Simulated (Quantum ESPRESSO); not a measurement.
# FeAgO2: a ladder in the functional, part 3 of 3

How much do the magnetic results of FeAgO2 hang on the functional?

Quantum ESPRESSO 7.5; LDA with U = 4.5 eV on Fe d (ortho-atomic projectors); plane waves with GBRV 1.5 LDA potentials, no spin-orbit coupling (settings of the first rung).

So far, largest spin moment in the atom's sphere (μB): step 2 (rung 1, start ferro ++, LDA GBRV, Quantum ESPRESSO) 3.97; step 7 (rung 3, start antiferro +-, PBE GBRV, Quantum ESPRESSO) 4.00; step 8 (rung 4, start ferro ++, GBRV PBE, Quantum ESPRESSO) 4.00; step 9 (rung 4, start antiferro +-, GBRV PBE, Quantum ESPRESSO) 3.99; step 10 (rung 5, start ferro ++, revPBE GBRV PBE, Quantum ESPRESSO) 4.01.

The database entry behind the starting cell has ideal inner coordinates that were not refined, so it need not match the best structure at ambient conditions.

### Step 11. Rung 5, start antiferro +-

Level of this step: revPBE with U = 4.5 eV on Fe d (ortho-atomic projectors); plane waves with GBRV 1.5 PBE potentials, no spin-orbit coupling (Quantum ESPRESSO).

Input file pw.in:

```
&CONTROL
  calculation = 'scf'
  prefix = 'pwscf'
  outdir = './tmp'
  pseudo_dir = './pseudo'
  disk_io = 'nowf'
  tprnfor = .true.
  tstress = .true.
/
&SYSTEM
  ibrav = 0
  nat = 8
  ntyp = 4
  ecutwfc = 40
  ecutrho = 280
  nbnd = 60
  input_dft = 'revpbe'
  occupations = 'smearing'
  smearing = 'fd'
  degauss = 0.00734986
  nspin = 2
  starting_magnetization(1) = 0.25
  starting_magnetization(2) = -0.25
  starting_magnetization(3) = 0
  starting_magnetization(4) = 0
/
&ELECTRONS
  conv_thr = 1.6d-08
  electron_maxstep = 150
  mixing_beta = 0.3
/
ATOMIC_SPECIES
Fe1    55.8450 fe_pbe_v1.5.uspp.F.UPF
Fe2    55.8450 fe_pbe_v1.5.uspp.F.UPF
Ag    107.8682 ag_pbe_v1.4.uspp.F.UPF
O      15.9990 o_pbe_v1.2.uspp.F.UPF
CELL_PARAMETERS angstrom
   3.0390000000    0.0000000000    0.0000000000
  -1.5195000000    2.6318512021    0.0000000000
   0.0000000000    0.0000000000   12.3950000000
ATOMIC_POSITIONS crystal
Fe1     0.0000000000    0.0000000000    0.0000000000
Fe2     0.0000000000    0.0000000000    0.5000000000
Ag      0.3333333333    0.6666666667    0.2500000000
Ag      0.6666666667    0.3333333333    0.7500000000
O       0.3333333333    0.6666666667    0.0833000000
O       0.6666666667    0.3333333333    0.5833000000
O       0.3333333333    0.6666666667    0.4167000000
O       0.6666666667    0.3333333333    0.9167000000
K_POINTS automatic
8 8 2 0 0 0
HUBBARD {ortho-atomic}
U Fe1-3d 4.5000
U Fe2-3d 4.5000
```

On the command line:

```console
OMP_NUM_THREADS=1 mpirun -n 4 pw.x -nk 4 -in pw.in > pw.out
```

Output:

```text
     [... lines left out ...]
Program PWSCF v.7.5 starts
     [... lines left out ...]
     number of atoms/cell      =            8
     [... lines left out ...]
     number of electrons       =        94.00
     number of Kohn-Sham states=           60
     kinetic-energy cutoff     =      40.0000  Ry
     charge density cutoff     =     280.0000  Ry
     scf convergence threshold =      1.6E-08
     [... lines left out ...]
     12 Sym. Ops., with inversion, found
     [... lines left out ...]
     number of k points=    20  Fermi-Dirac smearing, width (Ry)=  0.0073
     [... lines left out ...]
     iteration # 24     ecut=    40.00 Ry     beta= 0.30
     [... lines left out ...]
     Magnetic moment per site  (integrated on atomic sphere of radius R)
     atom   1 (R=0.276)  charge= 13.0742  magn=  4.0047
     atom   2 (R=0.276)  charge= 13.0727  magn= -4.0043
     atom   3 (R=0.280)  charge= 15.3800  magn=  0.0000
     atom   4 (R=0.280)  charge= 15.3800  magn=  0.0000
     atom   5 (R=0.276)  charge=  5.6081  magn=  0.2685
     atom   6 (R=0.276)  charge=  5.6071  magn= -0.2685
     atom   7 (R=0.276)  charge=  5.6071  magn= -0.2685
     atom   8 (R=0.276)  charge=  5.6081  magn=  0.2685
     [... lines left out ...]
     Tr[ns(  1)] (up, down, total) =   4.98130  0.70530  5.68660
     [... lines left out ...]
     Tr[ns(  2)] (up, down, total) =   0.70527  4.98130  5.68657
     [... lines left out ...]
     the Fermi energy is    12.3826 ev
!    total energy              =   -1221.06232748 Ry
     estimated scf accuracy    <          9.5E-09 Ry
     smearing contrib. (-TS)   =      -0.00002245 Ry
     [... lines left out ...]
     total magnetization       =     0.00 Bohr mag/cell
     absolute magnetization    =     9.86 Bohr mag/cell
     convergence has been achieved in  24 iterations
     [... lines left out ...]
     Total force =     0.001657     Total SCF correction =     0.000221
     [... lines left out ...]
          total   stress  (Ry/bohr**3)                   (kbar)     P=       96.82
     [... lines left out ...]
```

Elapsed: 1.8 min, on 4 MPI ranks of Arm Neoverse V1, shared host; peak memory 0.7 GiB; 7.1 min of CPU time.

This step gave:

| Property | Result |
| --- | --- |
| magnetization | 0 μB |
| final state | antiferromagnetic |
| largest moment | 4.005 μB |

### Step 12. Rung 6, start ferro ++

Edit pw.in of step 11 so:

```diff
@@ -12,7 +12,7 @@
   nat = 8
-  ntyp = 4
+  ntyp = 3
   ecutwfc = 40
   ecutrho = 280
-  nbnd = 60
-  input_dft = 'revpbe'
+  nbnd = 64
+  input_dft = 'rpbe'
   occupations = 'smearing'
@@ -22,5 +22,4 @@
   starting_magnetization(1) = 0.25
-  starting_magnetization(2) = -0.25
+  starting_magnetization(2) = 0
   starting_magnetization(3) = 0
-  starting_magnetization(4) = 0
 /
@@ -32,4 +31,3 @@
 ATOMIC_SPECIES
-Fe1    55.8450 fe_pbe_v1.5.uspp.F.UPF
-Fe2    55.8450 fe_pbe_v1.5.uspp.F.UPF
+Fe     55.8450 fe_pbe_v1.5.uspp.F.UPF
 Ag    107.8682 ag_pbe_v1.4.uspp.F.UPF
@@ -41,4 +39,4 @@
 ATOMIC_POSITIONS crystal
-Fe1     0.0000000000    0.0000000000    0.0000000000
-Fe2     0.0000000000    0.0000000000    0.5000000000
+Fe      0.0000000000    0.0000000000    0.0000000000
+Fe      0.0000000000    0.0000000000    0.5000000000
 Ag      0.3333333333    0.6666666667    0.2500000000
@@ -52,3 +50,2 @@
 HUBBARD {ortho-atomic}
-U Fe1-3d 4.5000
-U Fe2-3d 4.5000
+U Fe-3d 4.5000
```

Output:

```text
     [... lines left out ...]
Program PWSCF v.7.5 starts
     [... lines left out ...]
     number of atoms/cell      =            8
     [... lines left out ...]
     number of electrons       =        94.00
     number of Kohn-Sham states=           64
     kinetic-energy cutoff     =      40.0000  Ry
     charge density cutoff     =     280.0000  Ry
     scf convergence threshold =      1.6E-08
     [... lines left out ...]
     24 Sym. Ops., with inversion, found (12 have fractional translation)
     [... lines left out ...]
     number of k points=    20  Fermi-Dirac smearing, width (Ry)=  0.0073
     [... lines left out ...]
     iteration # 20     ecut=    40.00 Ry     beta= 0.30
     [... lines left out ...]
     Magnetic moment per site  (integrated on atomic sphere of radius R)
     atom   1 (R=0.276)  charge= 13.0734  magn=  4.0098
     atom   2 (R=0.276)  charge= 13.0734  magn=  4.0098
     atom   3 (R=0.280)  charge= 15.3853  magn=  0.0339
     atom   4 (R=0.280)  charge= 15.3853  magn=  0.0339
     atom   5 (R=0.276)  charge=  5.6134  magn=  0.2765
     atom   6 (R=0.276)  charge=  5.6134  magn=  0.2765
     atom   7 (R=0.276)  charge=  5.6134  magn=  0.2765
     atom   8 (R=0.276)  charge=  5.6134  magn=  0.2765
     [... lines left out ...]
     Tr[ns(  1)] (up, down, total) =   4.98239  0.70193  5.68432
     [... lines left out ...]
     Tr[ns(  2)] (up, down, total) =   4.98239  0.70193  5.68432
     [... lines left out ...]
     the Fermi energy is    12.4476 ev
!    total energy              =   -1221.16482032 Ry
     estimated scf accuracy    <          2.4E-09 Ry
     smearing contrib. (-TS)   =      -0.00003811 Ry
     [... lines left out ...]
     total magnetization       =    10.00 Bohr mag/cell
     absolute magnetization    =    10.01 Bohr mag/cell
     convergence has been achieved in  20 iterations
     [... lines left out ...]
     Total force =     0.002321     Total SCF correction =     0.000080
     [... lines left out ...]
          total   stress  (Ry/bohr**3)                   (kbar)     P=      109.78
     [... lines left out ...]
```

Wall time 95 s (4 MPI ranks); peak memory 0.72 GiB; 6.3 min of CPU time.

Read from the output:

```
magnetization  : 9.999 μB
final state    : ferromagnetic
largest moment : 4.010 μB
```

### Step 13. Rung 6, start antiferro +-

Edit pw.in of step 12 so:

```diff
@@ -12,6 +12,6 @@
   nat = 8
-  ntyp = 3
+  ntyp = 4
   ecutwfc = 40
   ecutrho = 280
-  nbnd = 64
+  nbnd = 60
   input_dft = 'rpbe'
@@ -22,4 +22,5 @@
   starting_magnetization(1) = 0.25
-  starting_magnetization(2) = 0
+  starting_magnetization(2) = -0.25
   starting_magnetization(3) = 0
+  starting_magnetization(4) = 0
 /
@@ -31,3 +32,4 @@
 ATOMIC_SPECIES
-Fe     55.8450 fe_pbe_v1.5.uspp.F.UPF
+Fe1    55.8450 fe_pbe_v1.5.uspp.F.UPF
+Fe2    55.8450 fe_pbe_v1.5.uspp.F.UPF
 Ag    107.8682 ag_pbe_v1.4.uspp.F.UPF
@@ -39,4 +41,4 @@
 ATOMIC_POSITIONS crystal
-Fe      0.0000000000    0.0000000000    0.0000000000
-Fe      0.0000000000    0.0000000000    0.5000000000
+Fe1     0.0000000000    0.0000000000    0.0000000000
+Fe2     0.0000000000    0.0000000000    0.5000000000
 Ag      0.3333333333    0.6666666667    0.2500000000
@@ -50,2 +52,3 @@
 HUBBARD {ortho-atomic}
-U Fe-3d 4.5000
+U Fe1-3d 4.5000
+U Fe2-3d 4.5000
```

Output:

```text
     [... lines left out ...]
Program PWSCF v.7.5 starts
     [... lines left out ...]
     number of atoms/cell      =            8
     [... lines left out ...]
     number of electrons       =        94.00
     number of Kohn-Sham states=           60
     kinetic-energy cutoff     =      40.0000  Ry
     charge density cutoff     =     280.0000  Ry
     scf convergence threshold =      1.6E-08
     [... lines left out ...]
     12 Sym. Ops., with inversion, found
     [... lines left out ...]
     number of k points=    20  Fermi-Dirac smearing, width (Ry)=  0.0073
     [... lines left out ...]
     iteration # 24     ecut=    40.00 Ry     beta= 0.30
     [... lines left out ...]
     Magnetic moment per site  (integrated on atomic sphere of radius R)
     atom   1 (R=0.276)  charge= 13.0748  magn=  4.0069
     atom   2 (R=0.276)  charge= 13.0733  magn= -4.0064
     atom   3 (R=0.280)  charge= 15.3851  magn= -0.0000
     atom   4 (R=0.280)  charge= 15.3851  magn= -0.0000
     atom   5 (R=0.276)  charge=  5.6130  magn=  0.2683
     atom   6 (R=0.276)  charge=  5.6120  magn= -0.2684
     atom   7 (R=0.276)  charge=  5.6120  magn= -0.2684
     atom   8 (R=0.276)  charge=  5.6130  magn=  0.2683
     [... lines left out ...]
     Tr[ns(  1)] (up, down, total) =   4.98164  0.70426  5.68590
     [... lines left out ...]
     Tr[ns(  2)] (up, down, total) =   0.70429  4.98164  5.68593
     [... lines left out ...]
     the Fermi energy is    12.4233 ev
!    total energy              =   -1221.16586010 Ry
     estimated scf accuracy    <          8.5E-09 Ry
     smearing contrib. (-TS)   =      -0.00002117 Ry
     [... lines left out ...]
     total magnetization       =    -0.00 Bohr mag/cell
     absolute magnetization    =     9.86 Bohr mag/cell
     convergence has been achieved in  24 iterations
     [... lines left out ...]
     Total force =     0.001528     Total SCF correction =     0.000242
     [... lines left out ...]
          total   stress  (Ry/bohr**3)                   (kbar)     P=      108.68
     [... lines left out ...]
```

Elapsed: 1.8 min, on 4 MPI ranks; peak memory 0.74 GiB; 7.1 min of CPU time.

Read from the output:

* magnetization: 0 μB
* final state: antiferromagnetic
* largest moment: 4.007 μB

### Step 14. What a mistake does

One input was spoiled on purpose, to see how the program answers.

Input file pw.in:

```
&CONTROL
  calculation = 'scf'
  prefix = 'pwscf'
  outdir = './tmp'
  pseudo_dir = './pseudo'
  disk_io = 'nowf'
  tprnfor = .true.
  tstress = .true.
/
&SYSTEM
  ibrav = 0
  nat = 8
  ntyp = 3
  ecutwfc = 40
  ecutrho = 280
  nbnd = 64
  occupations = 'smearing'
  smearing = 'fd'
  degauss = 0.00734986
  nspin = 2
  lspinorb = .true.
  starting_magnetization(1) = 0.25
  starting_magnetization(2) = 0
  starting_magnetization(3) = 0
/
&ELECTRONS
  conv_thr = 1.6d-08
  electron_maxstep = 75
  mixing_beta = 0.3
/
ATOMIC_SPECIES
Fe     55.8450 fe_pbesol_v1.5.uspp.F.UPF
Ag    107.8682 ag_pbesol_v1.4.uspp.F.UPF
O      15.9990 o_pbesol_v1.2.uspp.F.UPF
CELL_PARAMETERS angstrom
   3.0390000000    0.0000000000    0.0000000000
  -1.5195000000    2.6318512021    0.0000000000
   0.0000000000    0.0000000000   12.3950000000
ATOMIC_POSITIONS crystal
Fe      0.0000000000    0.0000000000    0.0000000000
Fe      0.0000000000    0.0000000000    0.5000000000
Ag      0.3333333333    0.6666666667    0.2500000000
Ag      0.6666666667    0.3333333333    0.7500000000
O       0.3333333333    0.6666666667    0.0833000000
O       0.6666666667    0.3333333333    0.5833000000
O       0.3333333333    0.6666666667    0.4167000000
O       0.6666666667    0.3333333333    0.9167000000
K_POINTS automatic
8 8 2 0 0 0
HUBBARD {ortho-atomic}
U Fe-3d 4.5000
```

Output:

```text
     [... lines left out ...]
Program PWSCF v.7.5 starts
     Error in routine setup (1):
     spin orbit requires a non collinear calculation
 %%%%%%%%%%%%%%%%%%%%%%%%%%%%%%%%%%%%%%%%%%%%%%%%%%%%%%%%%%%%%%%%%%%%%%%%%%%%%%
     stopping ...
```

Run time: 0.68 s. Hardware: 4 MPI ranks; peak memory 0.05 GiB.

The input was rejected at the start.

The program's message: “setup (1): spin orbit requires a non collinear calculation”

The fault put into the input: spin-orbit coupling without noncolin.

### Step 15. Side by side

Ladder, by row:

| rung | functional | potentials | state from the first start | state from the second start | second less first (meV a seeded atom) | moment, first (μB) | moment, second (μB) | CPU time (s) |
| --- | --- | --- | --- | --- | --- | --- | --- | --- |
| 1 | LDA | GBRV 1.5 LDA | ferromagnetic | antiferromagnetic | -8.633 | 3.968 | 3.964 | 769.4 |
| 2 | PBEsol | GBRV 1.5 PBEsol | ferromagnetic | antiferromagnetic | -7.843 | 3.996 | 3.992 | 791.4 |
| 3 | PBE | GBRV 1.5 PBE | ferromagnetic | antiferromagnetic | -7.538 | 4.001 | 3.998 | 804.1 |
| 4 | WC | GBRV 1.5 PBE | ferromagnetic | antiferromagnetic | -7.984 | 3.995 | 3.992 | 789.6 |
| 5 | revPBE | GBRV 1.5 PBE | ferromagnetic | antiferromagnetic | -7.189 | 4.008 | 4.005 | 804.1 |
| 6 | RPBE | GBRV 1.5 PBE | ferromagnetic | antiferromagnetic | -7.073 | 4.01 | 4.007 | 807 |

### Step 16. Outcome

| Property | Result |
| --- | --- |
| range of the largest moment, first start | 3.97 to 4.01 μB; second start 3.96 to 4.01 μB |
| range of CPU time | 13 min to 13 min |
| range of the energy difference | -8.63 to -7.07 meV a seeded atom |

In words: For the first start the functionals give moments from 3.97 to 4.01 μB; all use the same cell, so differences in their own lattice constants don't enter. Rungs 4, 5 and 6 use pseudopotentials made with another functional. Energies are free energies at an electronic temperature of 1160 K, which lowers moments and differences where the moments are itinerant.

[Logs and program files are shortened in this print: banners, set-up blocks, solver, clock and traceback lines can be left out without a mark of their own.]

[Logs are printed without paths, hosts, clocks, repeated set-up lines and the standing remarks that a program may print on its own settings, such as how far it seeks lower states.]

[Hosts, paths, dates, database ids (printed as entryN), source tags and the programs' standing remarks are cut or masked in the printed files.]

[Where a cell is said to come from a database of computed structures, the database is the Materials Project.]
